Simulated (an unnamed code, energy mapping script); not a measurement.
# Spin model of SrCo2As2 from collinear orders

Wanted: the magnetic order of SrCo2As2, its couplings and an estimate of its ordering temperature, by PBE.

Method: PBE; plane waves, collinear spin, no spin–orbit coupling, in the unnamed code.

**1. The structure**

Symmetry: I4/mmm, No. 139, tetragonal system. The conventional cell has a = 3.982 Å, b = 3.982 Å, c = 11.449 Å, α = 90.00°, β = 90.00°, γ = 90.00°. Nearest to Sr lie 8 As at 3.29 Å and 8 Co at 3.49 Å. Co has 4 As at 2.30 Å and 4 Co at 2.82 Å and 4 Sr at 3.49 Å nearest. As has 4 Co at 2.30 Å and 4 Sr at 3.29 Å nearest. Farther neighbours are not listed.

The cell comes from a database of computed structures, and need not be the one that the compound takes in experiment.

No correction acts on the open shell here, which makes this the cheap baseline.

**2. Which atoms carry moments**

One run in the crystal's own cell, under PBE with U = 3.15 eV on Co d, ortho-atomic projectors, shows which elements keep a moment. Transition or f elements with 0.3 μB or more enter the spin model; moments induced on other atoms do not.

Contents of input.yaml:

```yaml
crystal:
  lattice:
    - [-1.990757298, 1.990757298, 5.724363181]
    - [1.990757298, -1.990757298, 5.724363181]
    - [1.990757298, 1.990757298, -5.724363181]
  atoms:
    - { symbol: Sr, position: [0.0, 0.0, 0.0] }
    - { symbol: Co, position: [0.75, 0.25, 0.5], spin: 2.0 }
    - { symbol: Co, position: [0.25, 0.75, 0.5], spin: 2.0 }
    - { symbol: As, position: [0.35135471, 0.35135471, 0.0] }
    - { symbol: As, position: [0.64864529, 0.64864529, 0.0] }
magnetization:
  spin_polarized: true
kpoints:
  mp_grid: { grid: [11, 11, 11] }
hamiltonian:
  xc: pbe
  hubbard:
    sites: [{ species: Co, l: d, u_eff: 3.15 }]
    projectors: ortho-atomic
scf:
  occupations: { method: fermi_dirac, width: 0.1 }
output:
  eigenvalues: true
```

The run is started by

```bash
$ dft run input.yaml --threads 4 --pin off --max-ram 8192MiB --backend cpu --events-out ev --progress --plain --runs-dir out
```

Numbers of over 12 decimals in the logs are rounded to 6 here.

The program printed:

```text
basis.fft_grid_basis auto: the FFT boxes are laid along the combinations [[1, 0, 1], [0, 1, 1], [0, 0, 1]] of the cell's own vectors, 3.982, 3.982 and 6.379 Å long. The dense box has 27×27×45 points. Along the cell's own vectors, as sized, it would have 45×45×45, 2.78 times as many. Of the 16 symmetry operations that the crystal satisfies within crystal.symmetry.tolerance (time reversal apart; of a slab, those that k [...]
Engine: dft, aarch64-unknown-linux-gnu
Pseudopotentials: kind: paw
Pseudopotential: Sr, paw, valence charge 10, recommended cutoff 420 eV (normal), Sr.paw
Pseudopotential: Co, paw, valence charge 17, recommended cutoff 420 eV (normal), Co.paw
Pseudopotential: As, paw, valence charge 15, recommended cutoff 420 eV (normal), As.paw
Functional definition: PBE
  parameter kappa = 0.804
  parameter beta = 0.066725
  exchange = pbe_x(kappa = kappa, mu = beta*pi^2/3)
  correlation = pbe_c(beta = beta)
Crystal: 5 atoms, lattice volume = 90.745 Å³
Basis set: ecut = 420 eV, 1807 PW (Γ), FFT grids on a1+a3, a2+a3, a3
Bands: 47, of which v1, the nominal top of the filled ones, is band 37 counted from 1 (36 counted from 0)
Symmetry: 16 space group operations
Space group: I4/mmm (ITA 139), of the structure as read, at distance tolerance 4.5e-5 Å
Magnetic group: BNS 139.531 (UNI 1191), of the structure as read, at distance tolerance 4.5e-5 Å
k-points: 126 of 1331
Non-local potential: Sr, projectors of the file, l = 0: 3, l = 1: 2, l = 2: 2
Non-local potential: Co, projectors of the file, l = 0: 3, l = 1: 2, l = 2: 3, l = 3: 1
Non-local potential: As, projectors of the file, l = 0: 2, l = 1: 2, l = 2: 3, l = 3: 1
PAW form: soft (Blöchl's): semilocal exchange-correlation on the pseudo side does not see the compensation charge
PAW one-centre angular grid: Sr, 110 points (default); XC on 64 Gauss nodes
PAW one-centre angular grid: Co, 590 points (default); XC on 64 Gauss nodes
PAW one-centre angular grid: As, 590 points (default); XC on 64 Gauss nodes
Initial density: superposition of atomic densities (chi_scale 0.1, normalization cell, long waves kept (reshape's long-wave potential 0.01 eV rms))
Starting moments: Σ|m| = 4 μB on 2 of 5 sites
Initial wavefunctions: pseudopotential atomic-orbital guess
Functional: x = pbe(κ = 0.804, μ = 0.219515), c = pbe(β = 0.066725)
iter 1 solved again at ethr=1.45e-3 eV; its pass at ethr=3.10e-3 eV (dr2=1.07e0 eV) is discarded
SCF iter   1: F=—  HF=-23506.654539 eV  |F-HF|=—  |Δ(HF+E_count)|=         —  Δρ=3.12e-2 (↑3.12e-2 ↓2.21e-2)  dr2=1.17e0  dr2_m=2.91e-1  M=3.020 μB ∫|m|=3.326 μB  β_m=0.30  ethr=1.45e-3  ⟨swp⟩=1.2  Hψ=64836  notcnv=0
[...]
spin-set hold released at iteration 13 (site moments contracting): the magnetisation degrees of freedom join the quasi-Newton model from the next iteration; the mixer history was flushed
[...]
SCF 1 converged in 24 iterations: F = -23507.404919 eV  dr2 = 1.70e-9
[...]
Bands: 48, of which v1, the nominal top of the filled ones, is band 37 counted from 1 (36 counted from 0)
Symmetry: 1 space group operations
k-points: 666 of 1331 (time reversal used)
Starting moments: Σ|m| = 6 μB on 2 of 5 sites
[...]
spin=Collinear: Kerker preconditioning applied to the charge; magnetization (m = ρ↑ − ρ↓) channel mixes plain (no charge-response kernel on spin).
[...]
SCF 2 converged in 31 iterations: F = -23507.404919 eV  dr2 = 2.90e-8
[...]
an SCF from ferromagnetic starting moments (0.00, 3.00, 3.00, 0.00, 0.00 Bohr magnetons, atom by atom) closed no lower than the state that the run had reached (+0.00 meV in free energy), which stands; the SCF set out from the atoms and, under a Hubbard term, can stand on another filling of the shells than the run's state, so that by this SCF it is not known whether that order lies lower
SCF converged after 24 iterations
Magnetization: 1.3350 μB (37.6675 up, 36.3325 down)
Absolute magnetization: 1.6311 μB (∫|ρ↑−ρ↓|, with the PAW one-centre terms)
Spin contamination: 0.1252 ħ² per cell (⟨S²⟩ above its minimum at these occupations)
Per-site moments (μB) at R_I (Å): [(0.00595307, 1.357015), (0.706078, 0.950506), (0.706078, 0.950506), (-0.010327, 0.950506), (-0.010327, 0.950506)]
Free energy (F): -23507.404919 eV
Harris-Foulkes:  -23507.404919 eV  (|F-HF|=1.14e-9)
Internal energy: -23507.322985 eV  (E = F + TS)
E sigma→0 (E₀):  -23507.363952 eV
Entropy (-TS):   -0.081934 eV (-16.387 meV/atom)
Fermi energy:    12.758609 eV
--- Per-component energies (eV) ---
  E_band       = -1117.244960
  E_kinetic    = 1368.030909
  E_local      = -13084.115088  (includes V_loc(G=0)·N_el)
  E_nonlocal   = -212.554943
  E_hartree    = 6070.256952
  E_xc         = -651.218511
  E_vxc        = -733.173579  (∫ρ·V_xc dr)
  E_hubbard    = 4.198303  (on-site DFT+U / exact-exchange correction)
  E_vhub       = -17.306149  (the Hubbard potential's part of the band-sum identity)
  E_paw        = -9409.516953  (= ΣΔE_a)
  E_vpaw       = -578.637089  (= ΣTr[D̂ρ^β])
  E_aug_tail   = 0.000229  (compensation charges beyond the density's cutoff)
  E_ewald      = -7592.403884
  E_smearing   = -0.081934  (= −TS)
  E_closure    = -0.000000  (closes the sum)
  Σ components = -23507.404919   (vs F -23507.404919, Δ=0.00e0)
--- Band table (eV; the first three rows and the last of 252) ---
  k-point 0 ↑: bands = [... 33 lower, 11.2018, 11.2823, 11.7439, 11.7439, 13.6966, 14.8095, 14.8095, 15.6094, ... 6 higher]
  k-point 1 ↑: bands = [... 33 lower, 11.2058, 11.2097, 11.6279, 11.8078, 13.3863, 14.0500, 15.3153, 15.9477, ... 6 higher]
  k-point 2 ↑: bands = [... 33 lower, 11.0311, 11.1610, 11.3446, 11.8633, 12.9362, 13.3108, 15.4954, 16.2487, ... 6 higher]
  k-point 125 ↓: bands = [... 33 lower, 12.0957, 12.3058, 12.8988, 13.1747, 14.2342, 14.5867, 15.1088, 15.3388, ... 6 higher]
Occupation matrices written to <dir>
```

The job ended after 8.8 min (4 threads of Arm Neoverse V1, shared host; peak memory 5.9 GiB).

Spin moment in the sphere by atom:

| atom | spin moment in the sphere (μB) |
| --- | --- |
| Sr1 | 0.006 |
| Co2 | 0.706 |
| Co3 | 0.706 |
| As4 | -0.010 |
| As5 | -0.010 |

The run ends ferromagnetic; Co carries the moments.

**3. Order 1: parallel, cell A of 5 atoms**

The parallel order is the zero of energy for this cell and mesh.

This run holds the same structure in another cell (a 6.379 → 3.982 Å, b 6.379 → 3.982 Å, α 143.6 → 108.2°, β 143.6 → 108.2°, γ 52.4 → 90.0°).

Contents of input.yaml:

```yaml
crystal:
  lattice:
    - [0.0, -3.981514596, 0.0]
    - [3.981514596, 0.0, 0.0]
    - [-1.990757298, 1.990757298, 5.724363181]
  atoms:
    - { symbol: Sr, position: [0.0, 0.0, 0.0] }
    - { symbol: Co, position: [0.75, 0.25, 0.5], spin: 2.0 }
    - { symbol: Co, position: [0.25, 0.75, 0.5], spin: 2.0 }
    - { symbol: As, position: [0.35135471, 0.35135471, 0.70270942] }
    - { symbol: As, position: [0.64864529, 0.64864529, 0.29729058] }
magnetization:
  spin_polarized: true
kpoints:
  mp_grid: { grid: [8, 8, 8] }
hamiltonian:
  xc: pbe
scf:
  occupations: { method: fermi_dirac, width: 0.1 }
output:
  eigenvalues: true
  write_density: true
  write_potential: true
  elf: true
  volumetric_format: npy
```

The program printed:

```text
[...]
Crystal: 5 atoms, lattice volume = 90.745 Å³
Basis set: ecut = 420 eV, 1807 PW (Γ)
Bands: 47, of which v1, the nominal top of the filled ones, is band 37 counted from 1 (36 counted from 0)
Symmetry: 16 space group operations
[...]
k-points: 59 of 512
[...]
Starting moments: Σ|m| = 4 μB on 2 of 5 sites
[...]
SCF iter   1: F=—  HF=-23512.359662 eV  |F-HF|=—  |Δ(HF+E_count)|=         —  Δρ=1.18e-1 (↑1.18e-1 ↓2.17e-2)  dr2=1.14e1  dr2_m=2.88e0  M=1.943 μB ∫|m|=2.249 μB  β_m=0.30  ethr=3.10e-3  ⟨swp⟩=7.4  Hψ=23990  notcnv=0  defer=12
[...]
SCF iter  15: F=-23511.849849 eV  HF=-23511.849849 eV  |F-HF|=6.69e-10  |Δ(HF+E_count)|=   1.20e-9  Δρ=4.45e-7 (↑4.08e-7 ↓4.45e-7)  dr2=7.58e-10  dr2_m=8.74e-13  M=1.097 μB ∫|m|=1.196 μB  ethr=6.75e-12  ⟨swp⟩=8.6  Hψ=17612  notcnv=0
SCF 1 converged in 15 iterations: F = -23511.849849 eV  dr2 = 7.58e-10
[...]
SCF converged after 15 iterations
Magnetization: 1.0970 μB (37.5485 up, 36.4515 down)
Absolute magnetization: 1.1963 μB (∫|ρ↑−ρ↓|, with the PAW one-centre terms)
[...]
Per-site moments (μB) at R_I (Å): [(0.010200, 1.357015), (0.533454, 0.950506), (0.533454, 0.950506), (0.00253582, 0.950506), (0.00253582, 0.950506)]
Free energy (F): -23511.849849 eV
[...]
Internal energy: -23511.742583 eV  (E = F + TS)
E sigma→0 (E₀):  -23511.796216 eV
Entropy (-TS):   -0.107266 eV (-21.453 meV/atom)
Fermi energy:    13.018081 eV
[...]
--- Band table (eV; the first three rows and the last of 118) ---
  k-point 0 ↑: bands = [... 33 lower, 11.8832, 12.1335, 12.1335, 12.1750, 13.7771, 14.9816, 14.9816, 15.6385, ... 6 higher]
  k-point 1 ↑: bands = [... 33 lower, 11.8839, 12.1526, 12.1526, 12.1750, 13.8545, 15.0133, 15.0133, 15.4173, ... 6 higher]
  k-point 2 ↑: bands = [... 33 lower, 11.9267, 12.1750, 12.1997, 12.1997, 14.0293, 14.7535, 15.0895, 15.0895, ... 6 higher]
  k-point 58 ↓: bands = [... 33 lower, 11.9842, 11.9842, 12.1826, 12.1839, 12.2375, 13.3966, 13.3966, 17.1980, ... 6 higher]
```

Wall time 14 s (4 threads); peak memory 0.66 GiB.

Spin moment in the sphere by atom:

| atom | spin moment in the sphere (μB) |
| --- | --- |
| Sr1 | 0.010 |
| Co2 | 0.533 |
| Co3 | 0.533 |
| As4 | 0.003 |
| As5 | 0.003 |

The run ends ferromagnetic.

Spin density in the ac plane of the conventional cell at fractional y = 0.000, with atoms of Sr and Co and As within 0.2 Å of it.

Ten even steps from '0' (0.0 e/Å³) to '9' (1.4 e/Å³), each cell a mean:
```
00000000000000
00000000000000
00000000000000
00000000000000
00000000000000
00000169300000
00000035100000
00000000000000
00000000000000
00000000000000
00000000000000
00000000000000
00000000000000
00000000000000
00000000000000
00000000000000
00000000000000
00000169300000
00000035100000
00000000000000
00000000000000
00000000000000
00000000000000
00000000000000
```
Columns run along a (4.0 Å), rows up along c (11.4 Å), edges of the conventional cell, whose origin can differ from the input's. Atoms in or near the plane, at fractional coordinates: Sr at (0.00, 0.00), Co at (0.50, 0.75), Co at (0.50, 0.25), As at (0.00, 0.35), As at (0.00, 0.65).

ELF in the ac plane of the conventional cell at fractional y = 0.000, with atoms of Sr and Co and As within 0.2 Å of it. It is the smooth field of the valence electrons, not physical close to the nuclei.

Ten even steps from '0' (0.04) to '9' (0.92), each cell a mean:
```
47872000004886
87620011001478
21001122210011
00011111111100
11111234211111
43312599731234
55532478632455
23553222224642
22565322246642
56676422356765
77654211124667
33321000001233
54431000012345
77765311235777
34666432356654
12565321246641
34553234323554
55422599732355
33211478631123
11111122211111
00011222221000
43200122110124
88841000002688
25883000005883
```
Columns run along a (4.0 Å), rows up along c (11.4 Å), edges of the conventional cell, whose origin can differ from the input's. Atoms in or near the plane, at fractional coordinates: Sr at (0.00, 0.00), Co at (0.50, 0.75), Co at (0.50, 0.25), As at (0.00, 0.35), As at (0.00, 0.65).

**4. Order 2: compensated +−, cell A of 5 atoms**

Reversing part of the moments probes the couplings between the two sets.

Edit input.yaml of step 3 so:

```diff
@@ -8,3 +8,3 @@
     - { symbol: Co, position: [0.75, 0.25, 0.5], spin: 2.0 }
-    - { symbol: Co, position: [0.25, 0.75, 0.5], spin: 2.0 }
+    - { symbol: Co, position: [0.25, 0.75, 0.5], spin: -2.0 }
     - { symbol: As, position: [0.35135471, 0.35135471, 0.70270942] }
```

The program printed:

```text
[...]
Crystal: 5 atoms, lattice volume = 90.745 Å³
Basis set: ecut = 420 eV, 1807 PW (Γ)
Bands: 47, of which v1, the nominal top of the filled ones, is band 37 counted from 1 (36 counted from 0)
Symmetry: 8 space group operations
[...]
k-points: 59 of 512 (time reversal used)
[...]
Starting moments: Σ|m| = 4 μB on 2 of 5 sites
Starting magnetic order: antiferromagnet; an inversion exchanges its spin sublattices: spin-degenerate at every k-point
[...]
SCF iter   1: F=—  HF=-23512.490683 eV  |F-HF|=—  |Δ(HF+E_count)|=         —  Δρ=9.20e-2 (↑9.20e-2 ↓9.20e-2)  dr2=1.22e1  dr2_m=3.69e0  M=-0.001 μB ∫|m|=2.014 μB  β_m=0.30  ethr=3.10e-3  ⟨swp⟩=7.2  Hψ=23891  notcnv=0  defer=47
[...]
SCF iter  19: F=-23511.849849 eV  HF=-23511.849849 eV  |F-HF|=1.79e-8  |Δ(HF+E_count)|=   2.50e-9  Δρ=2.99e-6 (↑2.99e-6 ↓2.35e-6)  dr2=1.92e-8  dr2_m=1.01e-10  M=-1.097 μB ∫|m|=1.196 μB  ethr=2.19e-11  ⟨swp⟩=8.0  Hψ=18186  notcnv=0
SCF 1 converged in 19 iterations: F = -23511.849849 eV  dr2 = 1.92e-8
[...]
WARN: the starting moments were not kept: 1 of 2 ended reversed and 1 kept their direction, counting a site from 0.1 of the cell's largest site moment. The largest reversed, site 1 (counted from 0, in the order of the report's site_moments_mub), started with +2.0 μB and closes at -5.3e-1 μB in its sphere. The starting moments cancel, and the net magnetisation is 1.1e0 μB in size, over 0.1 of its absolute magnetisatio [...]
SCF converged after 19 iterations
Magnetization: -1.0970 μB (36.4515 up, 37.5485 down)
Absolute magnetization: 1.1963 μB (∫|ρ↑−ρ↓|, with the PAW one-centre terms)
[...]
Per-site moments (μB) at R_I (Å): [(-0.010200, 1.357015), (-0.533442, 0.950506), (-0.533457, 0.950506), (-0.002536, 0.950506), (-0.002536, 0.950506)]
Free energy (F): -23511.849849 eV
[...]
Internal energy: -23511.742582 eV  (E = F + TS)
E sigma→0 (E₀):  -23511.796215 eV
Entropy (-TS):   -0.107267 eV (-21.453 meV/atom)
Fermi energy:    13.018102 eV
[...]
--- Band table (eV; the first three rows and the last of 118) ---
  k-point 0 ↑: bands = [... 33 lower, 12.2002, 12.4622, 12.4622, 13.2287, 13.8258, 15.1965, 15.1965, 15.6780, ... 6 higher]
  k-point 1 ↑: bands = [... 33 lower, 12.2017, 12.4812, 12.4812, 13.2287, 13.9350, 15.2291, 15.2291, 15.5009, ... 6 higher]
  k-point 2 ↑: bands = [... 33 lower, 12.2948, 12.5285, 12.5285, 13.2287, 14.1760, 14.8598, 15.3074, 15.3074, ... 6 higher]
  k-point 58 ↓: bands = [... 33 lower, 11.7636, 11.7637, 11.7809, 11.7820, 12.0741, 12.5636, 12.5636, 17.1199, ... 6 higher]
```

Run time: 31 s. Hardware: 4 threads; peak memory 0.66 GiB; 2 min of CPU time.

Spin moment in the sphere by atom:

```
atom  spin moment in the sphere (μB)
 Sr1                          -0.010
 Co2                          -0.533
 Co3                          -0.533
 As4                          -0.003
 As5                          -0.003
```

The run ends ferromagnetic, not as typed: a moment turned or collapsed in the SCF or in the program's search for a lower state.

Spin density in the ac plane of the conventional cell at fractional y = 0.000, with atoms of Sr and Co and As within 0.2 Å of it.

Values in e/Å³, 24 rows by 14 columns, each cell a mean:
```
 0.0  0.0  0.0  0.0  0.0  0.0  0.0  0.0  0.0  0.0  0.0  0.0  0.0  0.0
 0.0  0.0  0.0  0.0  0.0  0.0  0.0  0.0  0.0  0.0  0.0  0.0  0.0  0.0
 0.0  0.0  0.0  0.0  0.0  0.0  0.0  0.0  0.0  0.0  0.0  0.0  0.0  0.0
 0.0  0.0  0.0  0.0  0.0  0.0  0.0  0.0  0.0  0.0  0.0  0.0  0.0  0.0
 0.0  0.0  0.0  0.0  0.0  0.0 -0.1 -0.1  0.0  0.0  0.0  0.0  0.0  0.0
 0.0  0.0  0.0  0.0  0.0 -0.2 -0.9 -1.4 -0.5 -0.1  0.0  0.0  0.0  0.0
 0.0  0.0  0.0  0.0  0.0 -0.1 -0.5 -0.7 -0.3  0.0  0.0  0.0  0.0  0.0
 0.0  0.0  0.0  0.0  0.0  0.0  0.0  0.0  0.0  0.0  0.0  0.0  0.0  0.0
 0.0  0.0  0.0  0.0  0.0  0.0  0.0  0.0  0.0  0.0  0.0  0.0  0.0  0.0
 0.0  0.0  0.0  0.0  0.0  0.0  0.0  0.0  0.0  0.0  0.0  0.0  0.0  0.0
 0.0  0.0  0.0  0.0  0.0  0.0  0.0  0.0  0.0  0.0  0.0  0.0  0.0  0.0
 0.0  0.0  0.0  0.0  0.0  0.0  0.0  0.0  0.0  0.0  0.0  0.0  0.0  0.0
 0.0  0.0  0.0  0.0  0.0  0.0  0.0  0.0  0.0  0.0  0.0  0.0  0.0  0.0
 0.0  0.0  0.0  0.0  0.0  0.0  0.0  0.0  0.0  0.0  0.0  0.0  0.0  0.0
 0.0  0.0  0.0  0.0  0.0  0.0  0.0  0.0  0.0  0.0  0.0  0.0  0.0  0.0
 0.0  0.0  0.0  0.0  0.0  0.0  0.0  0.0  0.0  0.0  0.0  0.0  0.0  0.0
 0.0  0.0  0.0  0.0  0.0  0.0 -0.1 -0.1  0.0  0.0  0.0  0.0  0.0  0.0
 0.0  0.0  0.0  0.0  0.0 -0.2 -0.9 -1.4 -0.5 -0.1  0.0  0.0  0.0  0.0
 0.0  0.0  0.0  0.0  0.0 -0.1 -0.5 -0.7 -0.3  0.0  0.0  0.0  0.0  0.0
 0.0  0.0  0.0  0.0  0.0  0.0  0.0  0.0  0.0  0.0  0.0  0.0  0.0  0.0
 0.0  0.0  0.0  0.0  0.0  0.0  0.0  0.0  0.0  0.0  0.0  0.0  0.0  0.0
 0.0  0.0  0.0  0.0  0.0  0.0  0.0  0.0  0.0  0.0  0.0  0.0  0.0  0.0
 0.0  0.0  0.0  0.0  0.0  0.0  0.0  0.0  0.0  0.0  0.0  0.0  0.0  0.0
 0.0  0.0  0.0  0.0  0.0  0.0  0.0  0.0  0.0  0.0  0.0  0.0  0.0  0.0
```
Columns run along a (4.0 Å), rows up along c (11.4 Å), edges of the conventional cell, whose origin can differ from the input's. Atoms in or near the plane, at fractional coordinates: Sr at (0.00, 0.00), Co at (0.50, 0.75), Co at (0.50, 0.25), As at (0.00, 0.35), As at (0.00, 0.65).

ELF in the ac plane of the conventional cell at fractional y = 0.000, with atoms of Sr and Co and As within 0.2 Å of it. It is the smooth field of the valence electrons, not physical close to the nuclei.

Ten even steps from '_' (0.04) to '@' (0.92), each cell a mean:
```
==##%%##::__________==%%%%**
%%##**::____....____..==##%%
::..____....::::::..____....
______..................____
..........::--==::..........
==----..::++@@@@##--..::--==
++++++--::==##%%**--::==++++
::--++++--::::::::::==**==::
::::++**++--::::::==****==::
++****##**==::::--++**##**++
####**++==::......::==****##
------::..__________..::----
++====--..________..::--==++
######**++--....::--++######
--==******==--::--++****++==
..::++**++--::..::==****==..
--==++++--::--==--::--++++==
++++==::::++@@@@##--::--++++
----::....==##%%**--....::--
............::::::..........
______....::::::::::..______
==--::____..::::....__..::==
%%%%%%==..__________::**%%%%
::++%%%%--__________++%%%%--
```
Columns run along a (4.0 Å), rows up along c (11.4 Å), edges of the conventional cell, whose origin can differ from the input's. Atoms in or near the plane, at fractional coordinates: Sr at (0.00, 0.00), Co at (0.50, 0.75), Co at (0.50, 0.25), As at (0.00, 0.35), As at (0.00, 0.65).

**5. The same order with other settings**

The input is changed once more, to see how this run answers a poor choice.

Edit input.yaml of step 4 so:

```diff
@@ -14,3 +14,3 @@
 kpoints:
-  mp_grid: { grid: [8, 8, 8] }
+  mp_grid: { grid: [8, 8, 8], kspacing: 0.3 }
 hamiltonian:
@@ -19,7 +19,4 @@
   occupations: { method: fermi_dirac, width: 0.1 }
+  max_iter: 80
 output:
   eigenvalues: true
-  write_density: true
-  write_potential: true
-  elf: true
-  volumetric_format: npy
```

The program printed:

```text
Error: invalid value for `kpoints.mp_grid.kspacing`: mutually exclusive with `grid` — set one or the other
```

The job ended after 0.06 s (4 threads; peak memory 0.085 GiB).

The program refused the input before any cycle.

The program's message: “Error: invalid value for `kpoints.mp_grid.kspacing`: mutually exclusive with `grid` — set one or the other”

The change that led to it: kpoints.mp_grid.kspacing = 0.3.

[end of part 1 of 2]

[Logs and program files are shortened in this print: banners, set-up blocks, solver, clock and traceback lines can be left out without a mark of their own.]

[Logs are printed without paths, hosts, clocks, repeated set-up lines and the standing remarks that a program may print on its own settings, such as how far it seeks lower states.]

[Hosts, paths, dates, database ids (printed as entryN), source tags and the programs' standing remarks are cut or masked in the printed files.]

[Where a cell is said to come from a database of computed structures, the database is the Materials Project.]
